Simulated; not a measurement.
**YPO4 (I4_1/amd): the host for defect calculations**

Aim: the runs on the perfect crystal YPO4 (I4_1/amd) that a defect calculation needs first.

Method: plane-wave PAW DFT, LDA; single point of the host's primitive cell on a dense mesh, in the first sound run; inputs show where later runs differ.

This is a report of a sequence of runs, with most program output left out.

### Step 1. Starting point

The structure is tetragonal, space group I4_1/amd (No. 141). Conventional cell: a = 6.812 Å, b = 6.812 Å, c = 5.961 Å, α = 90.00°, β = 90.00°, γ = 90.00°. Nearest to Y lie 8 O at 2.27 to 2.35 Å. Nearest to P lie 4 O at 1.54 Å. Nearest to O lie 1 P at 1.54 Å and 2 Y at 2.27 to 2.35 Å. Farther neighbours and most contacts between anions are not listed.

### Step 2. Primitive cell on a dense mesh

A dense mesh gives the host's converged energy, against which the supercell's sampling is tested.

File dense/input.yaml:

```yaml
crystal:
  lattice:
    - [-3.4060016111, 3.4060016111, 2.9806601065]
    - [3.4060016111, -3.4060016111, 2.9806601065]
    - [3.4060016111, 3.4060016111, -2.9806601065]
  atoms:
    - { symbol: "Y", position: [0.0, 0.0, 0.0] }
    - { symbol: "Y", position: [0.75, 0.25, 0.5] }
    - { symbol: P, position: [0.25, 0.75, 0.5] }
    - { symbol: P, position: [0.5, 0.5, 0.0] }
    - { symbol: O, position: [0.1626924576, 0.3389202657, 0.8237721919] }
    - { symbol: O, position: [0.0889202657, 0.7651480738, 0.6762278081] }
    - { symbol: O, position: [0.0889202657, 0.4126924576, 0.3237721919] }
    - { symbol: O, position: [0.5151480738, 0.3389202657, 0.1762278081] }
    - { symbol: O, position: [0.6610797343, 0.4848519262, 0.8237721919] }
    - { symbol: O, position: [0.5873075424, 0.9110797343, 0.6762278081] }
    - { symbol: O, position: [0.2348519262, 0.9110797343, 0.3237721919] }
    - { symbol: O, position: [0.6610797343, 0.8373075424, 0.1762278081] }
basis:
  ecutwfc: 420
  xc_grid: 2
hamiltonian:
  xc: lda
kpoints:
  mp_grid: { grid: [6, 6, 6] }
scf:
  occupations: { method: fermi_dirac, width: 0.01 }
  max_iter: 80
```

Run with:

```console
dft run input.yaml --threads 4 --pin off --max-ram 7536MiB --backend cpu --events-out ev --progress --plain --runs-dir out
```

The job ended after 1.5 s (4 threads of Intel Xeon 6975P-C (Granite Rapids), shared host; peak memory 0.58 GiB; 5.5 s of CPU time).

### Step 3. Self-consistent run

This step: plane-wave PAW DFT, LDA; single point of the defect-free supercell, a test of its k-points.

System of this step: YPO4 (I4_1/amd). The cell holds 96 atoms: 16 Y, 16 P and 64 O. Cell: a = 11.329 Å, b = 11.329 Å, c = 11.329 Å, α = 106.1°, β = 106.1°, γ = 116.5°.

File pristine.sampling/input.yaml:

```yaml
crystal:
  lattice:
    - [-6.8120032221, 6.8120032221, 5.961320213]
    - [6.8120032221, -6.8120032221, 5.961320213]
    - [6.8120032221, 6.8120032221, -5.961320213]
  atoms:
    - { symbol: "Y", position: [0.0, 0.0, 0.0] }
    - { symbol: "Y", position: [0.375, 0.125, 0.25] }
    - { symbol: P, position: [0.125, 0.375, 0.25] }
    - { symbol: P, position: [0.25, 0.25, 0.0] }
    - { symbol: O, position: [0.0813462288, 0.1694601328, 0.4118860959] }
    - { symbol: O, position: [0.0444601328, 0.3825740369, 0.3381139041] }
    - { symbol: O, position: [0.0444601328, 0.2063462288, 0.161886096] }
    - { symbol: O, position: [0.2575740369, 0.1694601328, 0.088113904] }
    - { symbol: O, position: [0.3305398672, 0.2424259631, 0.4118860959] }
    - { symbol: O, position: [0.2936537712, 0.4555398672, 0.3381139041] }
    - { symbol: O, position: [0.1174259631, 0.4555398672, 0.161886096] }
    - { symbol: O, position: [0.3305398672, 0.4186537712, 0.088113904] }
    - { symbol: "Y", position: [0.0, 0.0, 0.5] }
    - { symbol: "Y", position: [0.375, 0.125, 0.75] }
    - { symbol: P, position: [0.125, 0.375, 0.75] }
    - { symbol: P, position: [0.25, 0.25, 0.5] }
    - { symbol: O, position: [0.0813462288, 0.1694601328, 0.911886096] }
    - { symbol: O, position: [0.0444601328, 0.3825740369, 0.8381139041] }
    - { symbol: O, position: [0.0444601328, 0.2063462288, 0.661886096] }
    - { symbol: O, position: [0.2575740369, 0.1694601328, 0.588113904] }
    - { symbol: O, position: [0.3305398672, 0.2424259631, 0.911886096] }
    - { symbol: O, position: [0.2936537712, 0.4555398672, 0.8381139041] }
    - { symbol: O, position: [0.1174259631, 0.4555398672, 0.661886096] }
    - { symbol: O, position: [0.3305398672, 0.4186537712, 0.588113904] }
    - { symbol: "Y", position: [0.0, 0.5, 0.0] }
    - { symbol: "Y", position: [0.375, 0.625, 0.25] }
    - { symbol: P, position: [0.125, 0.875, 0.25] }
    - { symbol: P, position: [0.25, 0.75, 0.0] }
    - { symbol: O, position: [0.0813462288, 0.6694601329, 0.4118860959] }
    - { symbol: O, position: [0.0444601328, 0.8825740369, 0.3381139041] }
    - { symbol: O, position: [0.0444601328, 0.7063462288, 0.161886096] }
    - { symbol: O, position: [0.2575740369, 0.6694601329, 0.088113904] }
    - { symbol: O, position: [0.3305398672, 0.7424259631, 0.4118860959] }
    - { symbol: O, position: [0.2936537712, 0.9555398672, 0.3381139041] }
    - { symbol: O, position: [0.1174259631, 0.9555398672, 0.161886096] }
    - { symbol: O, position: [0.3305398672, 0.9186537712, 0.088113904] }
    - { symbol: "Y", position: [0.0, 0.5, 0.5] }
    - { symbol: "Y", position: [0.375, 0.625, 0.75] }
    - { symbol: P, position: [0.125, 0.875, 0.75] }
    - { symbol: P, position: [0.25, 0.75, 0.5] }
    - { symbol: O, position: [0.0813462288, 0.6694601329, 0.911886096] }
    - { symbol: O, position: [0.0444601328, 0.8825740369, 0.8381139041] }
    - { symbol: O, position: [0.0444601328, 0.7063462288, 0.661886096] }
    - { symbol: O, position: [0.2575740369, 0.6694601329, 0.588113904] }
    - { symbol: O, position: [0.3305398672, 0.7424259631, 0.911886096] }
    - { symbol: O, position: [0.2936537712, 0.9555398672, 0.8381139041] }
    - { symbol: O, position: [0.1174259631, 0.9555398672, 0.661886096] }
    - { symbol: O, position: [0.3305398672, 0.9186537712, 0.588113904] }
    - { symbol: "Y", position: [0.5, 0.0, 0.0] }
    - { symbol: "Y", position: [0.875, 0.125, 0.25] }
    - { symbol: P, position: [0.625, 0.375, 0.25] }
    - { symbol: P, position: [0.75, 0.25, 0.0] }
    - { symbol: O, position: [0.5813462288, 0.1694601328, 0.4118860959] }
    - { symbol: O, position: [0.5444601329, 0.3825740369, 0.3381139041] }
    - { symbol: O, position: [0.5444601329, 0.2063462288, 0.161886096] }
    - { symbol: O, position: [0.7575740369, 0.1694601328, 0.088113904] }
    - { symbol: O, position: [0.8305398671, 0.2424259631, 0.4118860959] }
    - { symbol: O, position: [0.7936537712, 0.4555398672, 0.3381139041] }
    - { symbol: O, position: [0.6174259631, 0.4555398672, 0.161886096] }
    - { symbol: O, position: [0.8305398671, 0.4186537712, 0.088113904] }
    - { symbol: "Y", position: [0.5, 0.0, 0.5] }
    - { symbol: "Y", position: [0.875, 0.125, 0.75] }
    - { symbol: P, position: [0.625, 0.375, 0.75] }
    - { symbol: P, position: [0.75, 0.25, 0.5] }
    - { symbol: O, position: [0.5813462288, 0.1694601328, 0.911886096] }
    - { symbol: O, position: [0.5444601329, 0.3825740369, 0.8381139041] }
    - { symbol: O, position: [0.5444601329, 0.2063462288, 0.661886096] }
    - { symbol: O, position: [0.7575740369, 0.1694601328, 0.588113904] }
    - { symbol: O, position: [0.8305398671, 0.2424259631, 0.911886096] }
    - { symbol: O, position: [0.7936537712, 0.4555398672, 0.8381139041] }
    - { symbol: O, position: [0.6174259631, 0.4555398672, 0.661886096] }
    - { symbol: O, position: [0.8305398671, 0.4186537712, 0.588113904] }
    - { symbol: "Y", position: [0.5, 0.5, 0.0] }
    - { symbol: "Y", position: [0.875, 0.625, 0.25] }
    - { symbol: P, position: [0.625, 0.875, 0.25] }
    - { symbol: P, position: [0.75, 0.75, 0.0] }
    - { symbol: O, position: [0.5813462288, 0.6694601329, 0.4118860959] }
    - { symbol: O, position: [0.5444601329, 0.8825740369, 0.3381139041] }
    - { symbol: O, position: [0.5444601329, 0.7063462288, 0.161886096] }
    - { symbol: O, position: [0.7575740369, 0.6694601329, 0.088113904] }
    - { symbol: O, position: [0.8305398671, 0.7424259631, 0.4118860959] }
    - { symbol: O, position: [0.7936537712, 0.9555398672, 0.3381139041] }
    - { symbol: O, position: [0.6174259631, 0.9555398672, 0.161886096] }
    - { symbol: O, position: [0.8305398671, 0.9186537712, 0.088113904] }
    - { symbol: "Y", position: [0.5, 0.5, 0.5] }
    - { symbol: "Y", position: [0.875, 0.625, 0.75] }
    - { symbol: P, position: [0.625, 0.875, 0.75] }
    - { symbol: P, position: [0.75, 0.75, 0.5] }
    - { symbol: O, position: [0.5813462288, 0.6694601329, 0.911886096] }
    - { symbol: O, position: [0.5444601329, 0.8825740369, 0.8381139041] }
    - { symbol: O, position: [0.5444601329, 0.7063462288, 0.661886096] }
    - { symbol: O, position: [0.7575740369, 0.6694601329, 0.588113904] }
    - { symbol: O, position: [0.8305398671, 0.7424259631, 0.911886096] }
    - { symbol: O, position: [0.7936537712, 0.9555398672, 0.8381139041] }
    - { symbol: O, position: [0.6174259631, 0.9555398672, 0.661886096] }
    - { symbol: O, position: [0.8305398671, 0.9186537712, 0.588113904] }
basis:
  ecutwfc: 420
  xc_grid: 2
hamiltonian:
  xc: lda
kpoints:
  mp_grid: { grid: [1, 1, 1] }
scf:
  occupations: { method: fermi_dirac, width: 0.01 }
  max_iter: 80
```

Elapsed: 4.2 s, on 4 threads; peak memory 1.5 GiB; 15 s of CPU time.

Numbers from this step:

```yaml
energy_over_dense_mesh: 0.001981 eV/atom
```

### Step 4. Defect free supercell relaxed from its symmetric sites

This cell, the one that will hold the defects, is built from the relaxed host. Its coarser k-points can move the atoms a little, so it is relaxed from the symmetric sites, as the reference for the test of stability.

This step: plane-wave PAW DFT, LDA; relaxation of the defect-free supercell from its symmetric sites.

pristine.symmetric/input.yaml, as its differences from pristine.sampling/input.yaml of step 3:

```diff
@@ -112 +112,12 @@
   max_iter: 80
+output:
+  forces: true
+relax:
+  f_tol: 0.01
+  max_steps: 60
+  escape_saddle: false
+checkpoint:
+  write: "../pristine.symmetric.run"
+  compress: false
+  write_wavefunctions: false
+  write_every: 100000
```

Run time: 7.4 s. Hardware: 4 threads; peak memory 1.6 GiB; 27 s of CPU time.

Hardly anything moved in the relaxation; the energy changed by under 0.2 meV an atom.

### Step 5. Defect free supercell relaxed from displaced atoms

This step: plane-wave PAW DFT, LDA; relaxation of the defect-free supercell from random displacements, a test of the host's stability.

pristine.rattled/input.yaml, as its differences from pristine.symmetric/input.yaml of step 4:

```diff
@@ -116,6 +116,6 @@
   f_tol: 0.01
-  max_steps: 60
-  escape_saddle: false
+  max_steps: 120
+  random_displacement: { amplitude: 0.08, seed: 57 }
 checkpoint:
-  write: "../pristine.symmetric.run"
+  write: "../pristine.rattled.run"
   compress: false
```

The job ended after 20 s (4 threads; peak memory 1.6 GiB; 73 s of CPU time).

Step by step:

```tsv
step	energy less that of the first step (eV)	largest force component (eV/Å)
1	0.0000	10.3789
2	-6.5462	5.2727
3	-9.9522	0.0946
4	-9.9577	0.0019
5	-9.9577	0.0019
```

The relaxation ends 104 meV an atom lower than the displaced start, with a largest force component of 0.0019 eV/Å.

### Step 6. What came out

| Quantity | Value |
| --- | --- |
| supercell relaxed in its symmetry less the displaced and relaxed one | 0.000 eV |
| energy an atom at the zone centre alone less that on the dense mesh | 0.002 eV |

In words: Step 5: The energy fell by 9.958 eV from the randomly displaced start; the atoms end within 0.005 Å of the sites as typed, once the mean shift is taken out. The displaced cell ends within 0.01 eV of the symmetric one relaxed in its symmetry, so no lower structure shows in this supercell. All at zero temperature.

[Logs are printed without paths, hosts, clocks, repeated set-up lines and the standing remarks that a program may print on its own settings, such as how far it seeks lower states.]

[Hosts, paths, dates, database ids (printed as entryN), source tags and the programs' standing remarks are cut or masked in the printed files.]

[Runs of the host that timed out are not shown.]

[For some hosts the program warned that the k-mesh of the response run may be too coarse for force constants and the static dielectric constant; such warnings are not always shown.]
